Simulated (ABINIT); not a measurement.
**BN (P6_3/mmc): G0W0 in ABINIT against the exchange cutoff**

Wanted: the cheapest exchange cutoff that holds the gap of BN (P6_3/mmc).

Method: PBE and many-body steps on it, plane waves, in ABINIT 10.8.3.

Most raw output is cut from this account.

The database entry behind the starting cell differs from later determinations by our own check (about 0.3 % short, minor phase), so it need not match the best structure at ambient conditions.

**1. Starting point**

Symmetry: P6_3/mmc, No. 194, hexagonal system. Conventional cell: a = 2.498 Å, b = 2.498 Å, c = 6.636 Å, α = 90.00°, β = 90.00°, γ = 120.00°. Nearest to B lie 3 N at 1.44 Å. N has 3 B at 1.44 Å nearest. Farther neighbours and most contacts between anions are not listed.

Structure file:

```cif
data_structure
_symmetry_space_group_name_H-M 'P6_3/mmc'
_symmetry_Int_Tables_number 194
_cell_length_a 2.4982
_cell_length_b 2.4982
_cell_length_c 6.6357
_cell_angle_alpha 90.000
_cell_angle_beta 90.000
_cell_angle_gamma 120.000
_cell_volume 35.87
loop_
_atom_site_label
_atom_site_type_symbol
_atom_site_symmetry_multiplicity
_atom_site_Wyckoff_symbol
_atom_site_fract_x
_atom_site_fract_y
_atom_site_fract_z
_atom_site_occupancy
B1 B 2 c 0.33333 0.66667 0.25000 1
N1 N 2 d 0.33333 0.66667 0.75000 1
```

The cell and positions come from the Crystallography Open Database and are kept as given unless a step says otherwise.

**2. Screening, 3×3×2 mesh, 22 bands, screening to 106.1 eV**

This step: ABINIT 10.8.3; RPA screening on PBE, plane waves, norm-conserving pseudopotentials.

The RPA dielectric matrix is built and inverted for each q.

run.abi reads:

```
acell 3*1.0 Angstrom
rprim 
  2.498240000029 -0.000000000007 0.000000000000
  -1.249120000009 2.163539304779 0.000000000000
  0.000000000000 0.000000000000 6.635700000000
ntypat 2
znucl 5 7
natom 4
typat 1 1 2 2
xred 
  0.333333333333 0.666666666667 0.250000000000
  0.666666666667 0.333333333333 0.750000000000
  0.333333333333 0.666666666667 0.750000000000
  0.666666666667 0.333333333333 0.250000000000
pp_dirpath "pseudos"
pseudos "B.upf, N.upf"
ecut 36
ngkpt 3 3 2
nshiftk 1
shiftk 0 0 0
kptopt 1
chksymbreak 0
istwfk *1
occopt 1
irdwfk 1
optdriver 3
nband 22
ecuteps 3.9
inclvkb 2
awtr 1
symchi 1
indata_prefix "in"
outdata_prefix "out"
tmpdata_prefix "tmp"
```

On the command line:

```
OMP_NUM_THREADS=1 mpirun -n 4 abinit run.abi > log
```

Wall time 2.3 s (4 MPI ranks of Arm Neoverse V2, shared host); peak memory 0.09 GiB; 9 s of CPU time.

Numbers from this step:

```yaml
eps_infinity_with_local_fields_on_this_mesh_along_the_program_s_q_direction: 4.753
the_same_without_local_fields: 5.026
plasma_frequency: 24.80 eV
plane_waves_in_the_screening_matrix: 83
```

Local fields lower ε∞ by 5 %. On a Γ-centred mesh this coarse the value itself is usually too large, while a short band sum pulls it down.

**3. 3.6 Ha**

This step: G0W0 on PBE, plane waves, norm-conserving pseudopotentials.

run.abi, as its differences from that of step 2:

```diff
@@ -25,8 +25,17 @@
 irdwfk 1
-optdriver 3
+optdriver 4
 nband 22
+gwcalctyp 0
+ecutsigx 3.6
+symsigma 1
+nkptgw 2
+kptgw 
+  0.3333333333 0.3333333333 0.5000000000
+  0.0000000000 0.0000000000 0.0000000000
+bdgw 
+  7 10
+  7 10
 ecuteps 3.9
-inclvkb 2
-awtr 1
-symchi 1
+irdscr 1
+ppmodel 1
 indata_prefix "in"
```

Wall time 2 s (4 MPI ranks); peak memory 0.09 GiB; 7.8 s of CPU time.

This step gave:

| Item | Value |
| --- | --- |
| G0W0 gap on the points computed | 5.254 eV |
| starting gap on the mesh | 4.686 eV |
| k of the valence top | 0.3333, 0.3333, 0.5 |
| k of the conduction bottom | 0, 0, 0 |
| Z at the valence top | 0.822 |
| Z at the conduction bottom | 0.869 |
| least direct G0W0 gap on the computed points | 5.41 eV |

**4. 7.2 Ha**

run.abi, as its differences from that of step 3:

```diff
@@ -28,3 +28,3 @@
 gwcalctyp 0
-ecutsigx 3.6
+ecutsigx 7.2
 symsigma 1
```

It took 2.1 s on 4 MPI ranks; peak memory 0.09 GiB.

This step gave:

| Property | Result |
| --- | --- |
| G0W0 gap on the points computed | 5.745 eV |
| starting gap on the mesh | 4.686 eV |
| k of the valence top | 0.3333, 0.3333, 0.5 |
| k of the conduction bottom | 0, 0, 0 |
| Z at the valence top | 0.819 |
| Z at the conduction bottom | 0.868 |
| least direct G0W0 gap on the computed points | 6.075 eV |

**5. 14.4 Ha**

The self-energy is evaluated for the states that the input lists, and the levels follow from it, in one-shot runs by the linearised quasiparticle equation.

run.abi, as its differences from that of step 4:

```diff
@@ -28,3 +28,3 @@
 gwcalctyp 0
-ecutsigx 7.2
+ecutsigx 14.4
 symsigma 1
```

It took 2.1 s on 4 MPI ranks; peak memory 0.09 GiB; 8 s of CPU time.

Numbers from this step:

* G0W0 gap on the points computed: 5.965 eV
* starting gap on the mesh: 4.686 eV
* k of the valence top: 0.3333, 0.3333, 0.5
* k of the conduction bottom: 0, 0, 0
* least direct G0W0 gap on the computed points: 6.318 eV

The gap on the mesh goes from 4.69 eV to 5.96 eV, a correction of +1.28 eV.

**6. 25.2 Ha**

run.abi, as its differences from that of step 5:

```diff
@@ -28,3 +28,3 @@
 gwcalctyp 0
-ecutsigx 14.4
+ecutsigx 25.2
 symsigma 1
```

Wall time 2.1 s (4 MPI ranks); peak memory 0.09 GiB.

Numbers from this step:

* G0W0 gap on the points computed: 6.012 eV
* starting gap on the mesh: 4.686 eV
* k of the valence top: 0.3333, 0.3333, 0.5
* k of the conduction bottom: 0, 0, 0
* least direct G0W0 gap on the computed points: 6.365 eV

Against the run before, the gap moves by +0.047 eV.

**7. 36 Ha**

run.abi, as its differences from that of step 6:

```diff
@@ -28,3 +28,3 @@
 gwcalctyp 0
-ecutsigx 25.2
+ecutsigx 36
 symsigma 1
```

Run time: 2.1 s. Hardware: 4 MPI ranks; peak memory 0.1 GiB; 8.2 s of CPU time.

Numbers from this step:

| Item | Value |
| --- | --- |
| G0W0 gap on the points computed | 6.018 eV |
| starting gap on the mesh | 4.686 eV |
| k of the valence top | 0.3333, 0.3333, 0.5 |
| k of the conduction bottom | 0, 0, 0 |
| least direct G0W0 gap on the computed points | 6.371 eV |

Against the run before, the gap moves by +0.006 eV.

**8. The runs together**

Times are wall times on 4 MPI ranks of Arm Neoverse V2, shared host, good to a factor of about two. A run's time includes the screening step that it read.

```tsv
run	mesh	bands	screening cutoff (eV)	DFT gap (eV)	gap on the mesh (eV)	direct (eV)	ε∞ used	time
3.6 Ha	3×3×2	22	106.1	4.686	5.254	5.410	4.75	4.4 s
7.2 Ha	3×3×2	22	106.1	4.686	5.745	6.075	4.75	4.4 s
14.4 Ha	3×3×2	22	106.1	4.686	5.965	6.318	4.75	4.4 s
25.2 Ha	3×3×2	22	106.1	4.686	6.012	6.365	4.75	4.4 s
36 Ha	3×3×2	22	106.1	4.686	6.018	6.371	4.75	4.5 s
```

**9. Summary of results**

| Quantity | Value |
| --- | --- |
| 3.6 Ha | 5.254 eV |
| 7.2 Ha | 5.745 eV |
| 14.4 Ha | 5.965 eV |
| 25.2 Ha | 6.012 eV |
| 36 Ha | 6.018 eV |
| known limits | not at the basis limit; coarse k mesh |

The setting moved: exchange cutoff. From 3.6 Ha to 36 Ha the gap moves by +0.76 eV. It holds to 0.03 eV from 25.2 Ha on. Bands and screening cutoff are coupled, so a series along one setting does not show full convergence. Below the screening cutoff the correlation part is cut too. Bands and cutoff are finite, so the gap is not at the basis limit. The miss can reach some tenths of an eV and take either sign; the mesh is an error of its own. In the G0W0 runs levels were corrected at 2 k points alone, so a gap called «on the mesh» is the least over those, and an edge elsewhere would be missed. The 3×3×2 mesh is coarse for this cell, which bears on the long-range parts of exchange and screening.

[Paths, hosts, dates, memory and timing lines, banners, echoed tables and standing remarks are left out of the program output.]

[Logs are printed without paths, hosts, clocks, repeated set-up lines and the standing remarks that a program may print on its own settings, such as how far it seeks lower states.]

[Runs of the session that timed out or met a known fault of the program may be left out.]

[Hosts, paths, dates, database ids (printed as entryN), source tags and the programs' standing remarks are cut or masked in the printed files.]

[G0W0 gaps are taken among the corrected bands and points alone; a level outside them can change the order at an edge.]

[Where the unnamed code stands beside ABINIT at settings called matched, ABINIT's density can come from a denser mesh and the files from another edition; pairs whose starting gaps differed by over 0.03 eV were left out, so agreement reads better than it is.]
